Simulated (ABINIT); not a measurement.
# Quasiparticle gap of MgF2 (Sellaite) in ABINIT

Wanted: ground state, empty states, screening and self-energy for MgF2 (Sellaite).

Program: ABINIT 10.8.3. Level of theory: PBEsol and many-body steps on it, plane waves. Results are calculated unless marked as measured.

### 1. The starting structure

The structure is tetragonal, space group P4_2/mnm (No. 136). Conventional cell: a = 4.625 Å, b = 4.625 Å, c = 3.052 Å, α = 90.00°, β = 90.00°, γ = 90.00°. Mg has 6 F at 1.98 to 2.00 Å nearest. Nearest to F lie 3 Mg at 1.98 to 2.00 Å. Farther neighbours and most contacts between anions are not listed.

Structure file:

```cif
data_structure
_symmetry_space_group_name_H-M 'P4_2/mnm'
_symmetry_Int_Tables_number 136
_cell_length_a 4.6250
_cell_length_b 4.6250
_cell_length_c 3.0520
_cell_angle_alpha 90.000
_cell_angle_beta 90.000
_cell_angle_gamma 90.000
_cell_volume 65.28
loop_
_atom_site_label
_atom_site_type_symbol
_atom_site_symmetry_multiplicity
_atom_site_Wyckoff_symbol
_atom_site_fract_x
_atom_site_fract_y
_atom_site_fract_z
_atom_site_occupancy
Mg1 Mg 2 a 0.00000 0.00000 0.00000 1
F1 F 4 f 0.30300 0.30300 0.00000 1
```

The cell and positions come from the Crystallography Open Database and are kept as given unless a step says otherwise.

### 2. Ground state

This step: ABINIT 10.8.3; DFT, PBEsol, plane waves, norm-conserving pseudopotentials.

The ground-state density comes first.

The input, run.abi:

```
acell 3*1.0 Angstrom
rprim 
  4.625000000000 0.000000000000 0.000000000000
  0.000000000000 4.625000000000 0.000000000000
  0.000000000000 0.000000000000 3.052000000000
ntypat 2
znucl 12 9
natom 6
typat 1 1 2 2 2 2
xred 
  0.000000000000 0.000000000000 0.000000000000
  0.500000000000 0.500000000000 0.500000000000
  0.303000000000 0.303000000000 0.000000000000
  0.197000000000 0.803000000000 0.500000000000
  0.697000000000 0.697000000000 0.000000000000
  0.803000000000 0.197000000000 0.500000000000
pp_dirpath "pseudos"
pseudos "Mg.upf, F.upf"
ecut 38
ngkpt 4 4 6
nshiftk 1
shiftk 0 0 0
kptopt 1
chksymbreak 0
nband 31
occopt 1
tolvrs 1e-10
nstep 60
prtwf 0
optforces 0
optstress 0
indata_prefix "in"
outdata_prefix "out"
tmpdata_prefix "tmp"
```

Run with:

```bash
$ OMP_NUM_THREADS=1 mpirun -n 8 abinit run.abi > log
```

Numbers of over 12 decimals in the logs are rounded to 6 here.

Log:

```text
.Version 10.8.3 of ABINIT. v10.8.2 released Aug 2026.

 Symmetries : space group P4_2/m n m (#136); Bravais tP (primitive tetrag.)
================================================================================
 Values of the parameters that define the memory need of the present run
     intxc =       0    ionmov =       0      iscf =       7    lmnmax =       5
     lnmax =       5     mgfft =      50  mpssoang =       3    mqgrid =    3001
     natom =       6  nloc_mem =       1    nspden =       1   nspinor =       1
    nsppol =       1      nsym =      16    n1xccc =    2501    ntypat =       2
    occopt =       1   xclevel =       2
-    mband =          31        mffmem =           1         mkmem =           3
       mpw =        4972          nfft =       90000          nkpt =          24
================================================================================
  Rough estimation (10% accuracy) of disk space for files :
================================================================================

--------------------------------------------------------------------------------
------------- Echo of variables that govern the present computation ------------
--------------------------------------------------------------------------------
 -outvars: echo values of preprocessed input variables --------
            acell      1.8897261259E+00  1.8897261259E+00  1.8897261259E+00 Bohr

      chksymbreak           0
             ecut      3.80000000E+01 Hartree
-          fftalg         312

              ixc     -116133
              kpt      0.00000000E+00  0.00000000E+00  0.00000000E+00
                       2.50000000E-01  0.00000000E+00  0.00000000E+00
                       5.00000000E-01  0.00000000E+00  0.00000000E+00
                       2.50000000E-01  2.50000000E-01  0.00000000E+00
                       5.00000000E-01  2.50000000E-01  0.00000000E+00
                       5.00000000E-01  5.00000000E-01  0.00000000E+00
                       0.00000000E+00  0.00000000E+00  1.66666667E-01
                       2.50000000E-01  0.00000000E+00  1.66666667E-01
                       5.00000000E-01  0.00000000E+00  1.66666667E-01
   [... 13 further rows ...]
                       5.00000000E-01  2.50000000E-01  5.00000000E-01
                       5.00000000E-01  5.00000000E-01  5.00000000E-01
         kptrlatt        4    0    0      0    4    0      0    0    6
          kptrlen      3.46046648E+01
P           mkmem           3
            natom           6
            nband          31
            ngfft          50      50      36
             nkpt          24
            nstep          60
             nsym          16
           ntypat           2
              occ      2.000000  2.000000  2.000000  2.000000  2.000000  2.000000
                       2.000000  2.000000  2.000000  2.000000  2.000000  2.000000
                       2.000000  2.000000  2.000000  2.000000  2.000000  2.000000
                       2.000000  2.000000  2.000000  2.000000  2.000000  2.000000
                       0.000000  0.000000  0.000000  0.000000  0.000000  0.000000
                       0.000000
        optforces           0
        optstress           0
            prtwf           0
            rprim      4.6250000000E+00  0.0000000000E+00  0.0000000000E+00
[...]
spgroup         136

           tolvrs      1.00000000E-10

             xred      0.0000000000E+00  0.0000000000E+00  0.0000000000E+00
[...]
znucl       12.00000    9.00000

================================================================================

 chkinp: Checking input parameters for consistency.

================================================================================
== DATASET  1 ==================================================================
-   mpi_nproc: 8, omp_nthreads: 1 (-1 if OMP is not activated)

--- !DatasetInfo
iteration_state: {dtset: 1, }
dimensions: {natom: 6, nkpt: 24, mband: 31, nsppol: 1, nspinor: 1, nspden: 1, mpw: 4972, }
cutoff_energies: {ecut:  38.0, pawecutdg:  -1.0, }
electrons: {nelect:   4.80000000E+01, charge:   0.00000000E+00, occopt:   1.00000000E+00, tsmear:   1.00000000E-02, }

 Real(R)+Recip(G) space primitive vectors, cartesian coordinates (Bohr,Bohr^-1):
 R(1)=  8.7399833  0.0000000  0.0000000  G(1)=  0.1144167  0.0000000  0.0000000
 R(2)=  0.0000000  8.7399833  0.0000000  G(2)=  0.0000000  0.1144167  0.0000000
 R(3)=  0.0000000  0.0000000  5.7674441  G(3)=  0.0000000  0.0000000  0.1733870
 Unit cell volume ucvol=  4.4055954E+02 bohr^3
 Angles (23,13,12)=  9.00000000E+01  9.00000000E+01  9.00000000E+01 degrees

 getcut: wavevector=  0.0000  0.0000  0.0000  ngfft=  50  50  36
         ecut(hartree)=     38.000   => boxcut(ratio)=   2.06159

--- Pseudopotential description ------------------------------------------------
- Mg Generated using ONCVPSP code by D. R. Hamann
- 12.00000  10.00000  180301                  znucl, zion, pspdat
12 -116133 1 -1 1510                          pspcod,pspxc,lmax,lloc,mmax
     nproj     2     2     0
  pspatm : epsatm=    9.18226799
         --- l  ekb(1:nproj) -->
[...]
pspatm: atomic psp has been read  and splines computed

- F Generated using ONCVPSP code by D. R. Hamann
-  9.00000   7.00000  180301                  znucl, zion, pspdat
12 -116133 2 -1 832                           pspcod,pspxc,lmax,lloc,mmax
     nproj     2     2     1
  pspatm : epsatm=    4.89824381
         --- l  ekb(1:nproj) -->
[...]
2   -2.394754
 pspatm: atomic psp has been read  and splines computed

   1.82196054E+03                                ecore*ucvol(ha*bohr**3)
--------------------------------------------------------------------------------

_setup2: Arith. and geom. avg. npw (full set) are    4929.677    4929.657

================================================================================

--- !BeginCycle
iteration_state: {dtset: 1, }
solver: {iscf: 7, nstep: 60, nline: 4, wfoptalg: 0, }
tolerances: {tolvrs: 1.00E-10, }

     iter   Etot(hartree)      deltaE(h)  residm     vres2
 ETOT  1  -217.05279172530    -2.171E+02 1.131E-01 3.431E+02
 ETOT  2  -217.15441615742    -1.016E-01 1.254E-02 2.737E+02
 ETOT  3  -217.28245709571    -1.280E-01 1.082E-02 3.598E+00
 ETOT  4  -217.28393817842    -1.481E-03 7.622E-04 3.411E-02
 ETOT  5  -217.28394347555    -5.297E-06 4.397E-04 4.358E-03
 ETOT  6  -217.28394392001    -4.445E-07 7.535E-04 1.590E-04
 ETOT  7  -217.28394393547    -1.546E-08 2.085E-04 6.427E-06
 ETOT  8  -217.28394393633    -8.585E-10 2.954E-04 1.554E-07
 ETOT  9  -217.28394393634    -1.285E-11 6.325E-05 9.663E-10
 ETOT 10  -217.28394393634     5.684E-13 8.436E-05 3.287E-11

 At SCF step   10       vres2   =  3.29E-11 < tolvrs=  1.00E-10 =>converged.

--- !ResultsGS
iteration_state: {dtset: 1, }
comment   : Summary of ground state results
lattice_vectors:
- [  8.7399833,   0.0000000,   0.0000000, ]
- [  0.0000000,   8.7399833,   0.0000000, ]
- [  0.0000000,   0.0000000,   5.7674441, ]
lattice_lengths: [   8.73998,    8.73998,    5.76744, ]
lattice_angles: [ 90.000,  90.000,  90.000, ] # degrees, (23, 13, 12)
lattice_volume:   4.4055954E+02
convergence: {deltae:  5.684E-13, res2:  3.287E-11, residm:  8.436E-05, diffor:  0.000E+00, }
etotal    :  -2.17283944E+02
entropy   :   0.00000000E+00
fermie    :  -7.56472150E-04
cartesian_stress_tensor: null
pressure_GPa: null
xred      :
- [  0.0000E+00,   0.0000E+00,   0.0000E+00, Mg]
- [  5.0000E-01,   5.0000E-01,   5.0000E-01, Mg]
- [  3.0300E-01,   3.0300E-01,   0.0000E+00,  F]
- [  1.9700E-01,   8.0300E-01,   5.0000E-01,  F]
- [  6.9700E-01,   6.9700E-01,   0.0000E+00,  F]
- [  8.0300E-01,   1.9700E-01,   5.0000E-01,  F]
cartesian_forces: null
force_length_stats: {min: null, max: null, mean: null, }

 Integrated electronic density in atomic spheres:
 ------------------------------------------------
 Atom  Sphere_radius  Integrated_density
[...]
================================================================================

 ----iterations are completed or convergence reached----

 Mean square residual over all n,k,spin=   17.454E-08; max=  84.360E-06
 reduced coordinates (array xred) for    6 atoms
[...]
0.500000000000      0.500000000000      0.500000000000
       0.303000000000      0.303000000000      0.000000000000
       0.197000000000      0.803000000000      0.500000000000
       0.697000000000      0.697000000000      0.000000000000
       0.803000000000      0.197000000000      0.500000000000
 rms dE/dt=  0.0000E+00; max dE/dt=  0.0000E+00; dE/dt below (all hartree)
    1       0.000000000000      0.000000000000      0.000000000000
    2       0.000000000000      0.000000000000      0.000000000000
    3       0.000000000000      0.000000000000      0.000000000000
    4       0.000000000000      0.000000000000      0.000000000000
    5       0.000000000000      0.000000000000      0.000000000000
    6       0.000000000000      0.000000000000      0.000000000000

 cartesian coordinates (angstrom) at end:
    1      0.000000     0.000000     0.000000
    2      2.312500     2.312500     1.526000
    3      1.401375     1.401375     0.000000
    4      0.911125     3.713875     1.526000
    5      3.223625     3.223625     0.000000
    6      3.713875     0.911125     1.526000
 length scales=  1.889726125908  1.889726125908  1.889726125908 bohr
              =  1.000000000000  1.000000000000  1.000000000000 angstroms
 prteigrs : about to open file out_EIG
 Fermi (or HOMO) energy (hartree) =  -0.00076   Average Vxc (hartree)=  -0.37418
 Eigenvalues (hartree) for nkpt=  24  k points:
 kpt#   1, nband= 31, wtk=  0.01042, kpt=  0.0000  0.0000  0.0000 (reduced coord)
  -2.59176   -2.59173   -1.37850   -1.37850   -1.37748   -1.37748   -1.37735   -1.37723
  -0.75688   -0.72571   -0.72571   -0.72328   -0.15222   -0.09346   -0.07847   -0.07847
  -0.07137   -0.07040   -0.04624   -0.04624   -0.02808   -0.01290   -0.01290   -0.00076
   0.25539    0.44341    0.44341    0.49949    0.52436    0.57445    0.58275
 prteigrs : prtvol=0 or 1, do not print more k-points.

--- !EnergyTerms
iteration_state     : {dtset: 1, }
comment             : Components of total free energy in Hartree
kinetic             :  1.32938434347011E+02
hartree             :  6.99577284094679E+01
xc                  : -3.75334404564175E+01
Ewald energy        : -1.24931702858674E+02
psp_core            :  4.13556033315455E+00
local_psp           : -2.14878648054129E+02
non_local_psp       : -4.69718756567539E+01
total_energy        : -2.17283943936341E+02
total_energy_eV     : -5.91259732350185E+03
band_energy         : -3.42808079579237E+01

== END DATASET(S) ==============================================================
================================================================================

 -outvars: echo values of variables after computation  --------
           etotal     -2.1728394394E+02
            nband          31
             nkpt          24
          spgroup         136
 [... the other variables as echoed above ...]

 Calculation completed.
```

Elapsed: 19 s, on 8 MPI ranks of Arm Neoverse V1, shared host; peak memory 0.64 GiB.

This step gave:

| Item | Value |
| --- | --- |
| total energy | -5912.5973 eV |
| gap | 6.970 eV |
| k of the valence top | 0, 0, 0 |
| k of the conduction bottom | 0, 0, 0 |
| least direct gap | 6.970 eV |

The gap is direct, at Γ.

[end of part 1 of 3]

[Paths, hosts, dates, memory and timing lines, banners, echoed tables and standing remarks are left out of the program output.]

[Logs are printed without paths, hosts, clocks, repeated set-up lines and the standing remarks that a program may print on its own settings, such as how far it seeks lower states.]

[Runs of the session that timed out or met a known fault of the program may be left out.]

[Hosts, paths, dates, database ids (printed as entryN), source tags and the programs' standing remarks are cut or masked in the printed files.]

[G0W0 gaps are taken among the corrected bands and points alone; a level outside them can change the order at an edge.]

[Where the unnamed code stands beside ABINIT at settings called matched, ABINIT's density can come from a denser mesh and the files from another edition; pairs whose starting gaps differed by over 0.03 eV were left out, so agreement reads better than it is.]
